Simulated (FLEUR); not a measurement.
# MnSe: energy against a fixed spin moment

Wanted: E(M) for MnSe, with its minima.

Program: FLEUR MaX-R8.1. Level of theory: PBE; all-electron FLAPW, Dirac cores, scalar-relativistic bands. Results are calculated unless marked as measured.

This is a report of a sequence of runs, with most program output left out.

The database entry behind the starting cell differs from later determinations by our own check (about 0.4 % short), so it need not match the best structure at ambient conditions.

### Step 1. Starting point

The structure is cubic, space group Fm-3m (No. 225). Conventional cell: a = 5.440 Å, b = 5.440 Å, c = 5.440 Å, α = 90.00°, β = 90.00°, γ = 90.00°. Nearest to Mn lie 6 Se at 2.72 Å. Se has 6 Mn at 2.72 Å nearest. Farther neighbours and most contacts between anions are not listed.

As a file:

```cif
data_structure
_symmetry_space_group_name_H-M 'P 1'
_symmetry_Int_Tables_number 1
_cell_length_a 3.8467
_cell_length_b 3.8467
_cell_length_c 3.8467
_cell_angle_alpha 60.000
_cell_angle_beta 60.000
_cell_angle_gamma 60.000
_cell_volume 40.25
loop_
_atom_site_label
_atom_site_type_symbol
_atom_site_fract_x
_atom_site_fract_y
_atom_site_fract_z
_atom_site_occupancy
Mn1 Mn 0.00000 0.00000 0.00000 1
Se2 Se 0.50000 0.50000 0.50000 1
```

### Step 2. Unconstrained state

The free run tells which range of moments is worth scanning.

inpgen writes inp.xml from crystal.txt; cutoffs, mixing, functional, smearing and local orbitals are then set in the file. The k list default-1 (kpts.xml, not shown) is a Γ-centred 8×8×8 mesh; where the ranks do not divide the number of points, some are split in two of half the weight.

The input, inp.xml:

```
<?xml version="1.0" encoding="UTF-8" standalone="no"?>
<fleurInput fleurInputVersion="0.39">
   <comment>
      MnSe
   </comment>
   <calculationSetup>
      <cutoffs Kmax="3.6" Gmax="10.8" GmaxXC="10.8" numbands="0"/>
      <scfLoop itmax="130" minDistance="0.00002" maxIterBroyd="15" imix="Anderson" alpha="0.05" precondParam="0.0" spinf="2.0" sdNocoIR="T"/>
      <coreElectrons ctail="T" frcor="F" kcrel="0" coretail_lmax="0"/>
      <xcFunctional name="pbe" relativisticCorrections="F"/>
      <magnetism jspins="2"/>
      <soc l_soc="F" theta="0.0" phi="0.0" spav="F"/>
      <expertModes spex="0" secvar="F"/>
      <geometryOptimization l_f="F" forcealpha="1.0" forcemix="BFGS" epsdisp="0.00001" epsforce="0.00001"/>
      <ldaU l_linMix="F" mixParam="0.05" spinf="1.0"/>
   </calculationSetup>
   <cell>
      <bzIntegration valenceElectrons="31.0" mode="hist" fermiSmearingEnergy="0.00293995">
         <kPointListSelection listName="default-1"/>
         <xi:include xmlns:xi="http://www.w3.org/2001/XInclude" href="kpts.xml"> </xi:include>
      </bzIntegration>
      <xi:include xmlns:xi="http://www.w3.org/2001/XInclude" href="sym.xml"> </xi:include>
      <bulkLattice scale="1.0">
         <bravaisMatrix>
            <row-1>    0.0000000000000000     5.1400550589120000     5.1400550589120000</row-1>
            <row-2>    5.1400550589120000     0.0000000000000000     5.1400550589120000</row-2>
            <row-3>    5.1400550589120000     5.1400550589120000     0.0000000000000000</row-3>
         </bravaisMatrix>
      </bulkLattice>
   </cell>
   <atomSpecies>
      <species name="Manganese 4.500" element="Mn" atomicNumber="25">
         <mtSphere radius="2.51" gridPoints="829" logIncrement="0.015"/>
         <atomicCutoffs lmax="10" lnonsphr="8"/>
         <electronConfig flipSpins="F">
            <coreConfig>(1s1/2) (2s1/2) (2p1/2) (2p3/2)</coreConfig>
            <valenceConfig>(3s1/2) (3p1/2) (3p3/2) (4s1/2) (3d3/2) (3d5/2)</valenceConfig>
            <stateOccupation state="(3d3/2)" spinUp="1.75" spinDown="0.25"/>
            <stateOccupation state="(3d5/2)" spinUp="3.0" spinDown="0.0"/>
         </electronConfig>
         <energyParameters s="4" p="4" d="3" f="4"/>
         <lo type="SCLO" l="0" n="3" eDeriv="0"/>
         <lo type="SCLO" l="1" n="3" eDeriv="0"/>
      </species>
      <species name="Selenium (Se)" element="Se" atomicNumber="34">
         <mtSphere radius="2.51" gridPoints="829" logIncrement="0.015"/>
         <atomicCutoffs lmax="10" lnonsphr="8"/>
         <electronConfig flipSpins="F">
            <coreConfig>(1s1/2) (2s1/2) (2p1/2) (2p3/2) (3s1/2) (3p1/2) (3p3/2)</coreConfig>
            <valenceConfig>(4s1/2) (3d3/2) (3d5/2) (4p1/2) (4p3/2)</valenceConfig>
            <stateOccupation state="(4p1/2)" spinUp="0.666667" spinDown="0.666667"/>
            <stateOccupation state="(4p3/2)" spinUp="1.333333" spinDown="1.333333"/>
         </electronConfig>
         <energyParameters s="4" p="4" d="3" f="4"/>
      </species>
   </atomSpecies>
   <atomGroups>
      <atomGroup species="Manganese 4.500">
         <relPos label="                   1">.0000000000 .0000000000 .0000000000</relPos>
         <force calculate="T" relaxXYZ="TTT"/>
      </atomGroup>
      <atomGroup species="Selenium (Se)">
         <relPos label="                   2">1.000/2.000 1.000/2.000 1.000/2.000</relPos>
         <force calculate="T" relaxXYZ="TTT"/>
      </atomGroup>
   </atomGroups>
   <output dos="F" band="F" slice="F">
      <bandDOS minEnergy="-.5*Htr" maxEnergy="0.5*Htr" sigma="0.015" storeEVData="T"/>
      <plotting iplot="0" polar="F">
         <plot TwoD="T" vec1="  1.0  0.0  0.0" vec2="  0.0  1.0  0.0" vec3="  0.0  0.0  1.0" zero="  0.0  0.0  0.0" file="plot"/>
      </plotting>
      <moessbauerParams electricFieldGradient="F" isomerShift="F" coreHyperfine="F" valenceHyperfine="F"/>
   </output>
</fleurInput>
```

The input, crystal.txt:

```
MnSe
&input film=F cartesian=F /
0.00000000000  2.72000000000  2.72000000000
2.72000000000  0.00000000000  2.72000000000
2.72000000000  2.72000000000  0.00000000000
1.8897261246
1.0 1.0 1.0

2
25 0.00000000000  0.00000000000  0.00000000000 : 4.500
34 0.50000000000  0.50000000000  0.50000000000

&kpt div1=8 div2=8 div3=8 gamma=T /
```

On the command line:

```console
> OMP_NUM_THREADS=1 inpgen -f crystal.txt > inpgen.log  # inp.xml is then edited as shown
> OMP_NUM_THREADS=1 mpirun -n 4 fleur_MPI > fleur.log
```

It took 14 s on 4 MPI ranks of Arm Neoverse V1, shared host; peak memory 0.23 GiB; 57 s of CPU time.

This step gave:

* free energy: -97658.9139 eV
* program's band gap on this mesh (in a metal only a level spacing): 0.05245 eV
* magnetization: 4.837 μB
* final state: ferromagnetic
* largest moment: 4.471 μB

After 18 cycles the largest moment stands at 4.47 μB.

### Step 3. No spin polarisation

Edit inp.xml of step 2 so:

```diff
@@ -10,3 +10,3 @@
       <xcFunctional name="pbe" relativisticCorrections="F"/>
-      <magnetism jspins="2"/>
+      <magnetism jspins="1"/>
       <soc l_soc="F" theta="0.0" phi="0.0" spav="F"/>
@@ -31,3 +31,3 @@
    <atomSpecies>
-      <species name="Manganese 4.500" element="Mn" atomicNumber="25">
+      <species name="Manganese (Mn)" element="Mn" atomicNumber="25">
          <mtSphere radius="2.51" gridPoints="829" logIncrement="0.015"/>
@@ -37,4 +37,4 @@
             <valenceConfig>(3s1/2) (3p1/2) (3p3/2) (4s1/2) (3d3/2) (3d5/2)</valenceConfig>
-            <stateOccupation state="(3d3/2)" spinUp="1.75" spinDown="0.25"/>
-            <stateOccupation state="(3d5/2)" spinUp="3.0" spinDown="0.0"/>
+            <stateOccupation state="(3d3/2)" spinUp="1.000000" spinDown="1.000000"/>
+            <stateOccupation state="(3d5/2)" spinUp="1.500000" spinDown="1.500000"/>
          </electronConfig>
@@ -57,3 +57,3 @@
    <atomGroups>
-      <atomGroup species="Manganese 4.500">
+      <atomGroup species="Manganese (Mn)">
          <relPos label="                   1">.0000000000 .0000000000 .0000000000</relPos>
```

Edit crystal.txt of step 2 so:

```diff
@@ -9,3 +9,3 @@
 2
-25 0.00000000000  0.00000000000  0.00000000000 : 4.500
+25 0.00000000000  0.00000000000  0.00000000000
 34 0.50000000000  0.50000000000  0.50000000000
```

Wall time 10 s (4 MPI ranks); peak memory 0.17 GiB; 40 s of CPU time.

Numbers from this step:

```
free energy                                                       : -97656.6072 eV
program's band gap on this mesh (in a metal only a level spacing) : 2.71e-4 eV
final state                                                       : non-magnetic (no spin polarisation)
```

Its energy lies +2306.8 meV a cell from the free run's.

### Step 4. Moment fixed at 4.354 μB

Two Fermi energies hold the total moment; the run starts from the free run's density.

Edit inp.xml of step 3 so:

```diff
@@ -10,3 +10,3 @@
       <xcFunctional name="pbe" relativisticCorrections="F"/>
-      <magnetism jspins="1"/>
+      <magnetism jspins="2" fixed_moment="4.354"/>
       <soc l_soc="F" theta="0.0" phi="0.0" spav="F"/>
@@ -31,3 +31,3 @@
    <atomSpecies>
-      <species name="Manganese (Mn)" element="Mn" atomicNumber="25">
+      <species name="Manganese 4.500" element="Mn" atomicNumber="25">
          <mtSphere radius="2.51" gridPoints="829" logIncrement="0.015"/>
@@ -37,4 +37,4 @@
             <valenceConfig>(3s1/2) (3p1/2) (3p3/2) (4s1/2) (3d3/2) (3d5/2)</valenceConfig>
-            <stateOccupation state="(3d3/2)" spinUp="1.000000" spinDown="1.000000"/>
-            <stateOccupation state="(3d5/2)" spinUp="1.500000" spinDown="1.500000"/>
+            <stateOccupation state="(3d3/2)" spinUp="1.75" spinDown="0.25"/>
+            <stateOccupation state="(3d5/2)" spinUp="3.0" spinDown="0.0"/>
          </electronConfig>
@@ -57,3 +57,3 @@
    <atomGroups>
-      <atomGroup species="Manganese (Mn)">
+      <atomGroup species="Manganese 4.500">
          <relPos label="                   1">.0000000000 .0000000000 .0000000000</relPos>
```

On the command line:

```console
> OMP_NUM_THREADS=1 mpirun -n 4 fleur_MPI > fleur.log
```

It took 12 s on 4 MPI ranks; peak memory 0.22 GiB.

Numbers from this step:

```
magnetization : 4.354 μB
```

Its energy lies +121.1 meV a cell from the free run's.

### Step 5. Moment fixed at 5.442 μB

Edit inp.xml of step 4 so:

```diff
@@ -10,3 +10,3 @@
       <xcFunctional name="pbe" relativisticCorrections="F"/>
-      <magnetism jspins="2" fixed_moment="4.354"/>
+      <magnetism jspins="2" fixed_moment="5.442"/>
       <soc l_soc="F" theta="0.0" phi="0.0" spav="F"/>
```

Elapsed: 11 s, on 4 MPI ranks; peak memory 0.22 GiB.

Numbers from this step:

- magnetization: 5.442 μB

Its energy lies +1030.6 meV a cell from the free run's.

### Step 6. Moment fixed at 3.265 μB

Edit inp.xml of step 5 so:

```diff
@@ -10,3 +10,3 @@
       <xcFunctional name="pbe" relativisticCorrections="F"/>
-      <magnetism jspins="2" fixed_moment="5.442"/>
+      <magnetism jspins="2" fixed_moment="3.265"/>
       <soc l_soc="F" theta="0.0" phi="0.0" spav="F"/>
```

Run time: 15 s. Hardware: 4 MPI ranks; peak memory 0.23 GiB.

Numbers from this step:

* magnetization: 3.265 μB

Its energy lies +741.8 meV a cell from the free run's.

### Step 7. Moment fixed at 1.088 μB

Edit inp.xml of step 6 so:

```diff
@@ -10,3 +10,3 @@
       <xcFunctional name="pbe" relativisticCorrections="F"/>
-      <magnetism jspins="2" fixed_moment="3.265"/>
+      <magnetism jspins="2" fixed_moment="1.088"/>
       <soc l_soc="F" theta="0.0" phi="0.0" spav="F"/>
```

The job ended after 1.7 min (4 MPI ranks; peak memory 0.23 GiB).

The run stopped without converging, so none of its numbers is a property of the system.

After 130 cycles the density distance stands at 1.6 me/bohr³, above the threshold of 2e-05.

### Step 8. E(M)

The other moments were run in the same way.

Table of energy over the lowest by total spin moment:

```csv
total spin moment (μB a cell),energy over the lowest (meV a cell)
0.00,2307
2.18,1503
3.27,742
4.35,121
4.84,0
5.44,1031
6.53,4505
```

Moment, largest sphere moment against total spin moment:

```csv
total spin moment (μB a cell),"moment, largest sphere moment (μB)"
0.00,0
2.18,2.25
3.27,3.33
4.35,4.17
4.84,4.47
5.44,4.71
6.53,5.00
```

### Step 9. Summary of results

| Item | Value |
| --- | --- |
| moment of the free run | 4.84 μB a cell |
| moment of the lowest point | 4.84 μB a cell |
| energy of the spinless run | 2307 meV a cell over the lowest |

What this shows: The lowest point lies 2307 meV a cell under the spinless run, in free energy at a smearing of 0.08 eV. The point at zero is the spinless run. Opposed orders, which also have no total moment, were not run. The runs at 1.088 μB failed or missed their target, so the curve is unknown there.

[Logs and program files are shortened in this print: banners, set-up blocks, solver, clock and traceback lines can be left out without a mark of their own.]

[Logs are printed without paths, hosts, clocks, repeated set-up lines and the standing remarks that a program may print on its own settings, such as how far it seeks lower states.]

[Hosts, paths, dates, database ids (printed as entryN), source tags and the programs' standing remarks are cut or masked in the printed files.]

[Where a cell is said to come from a database of computed structures, the database is the Materials Project.]
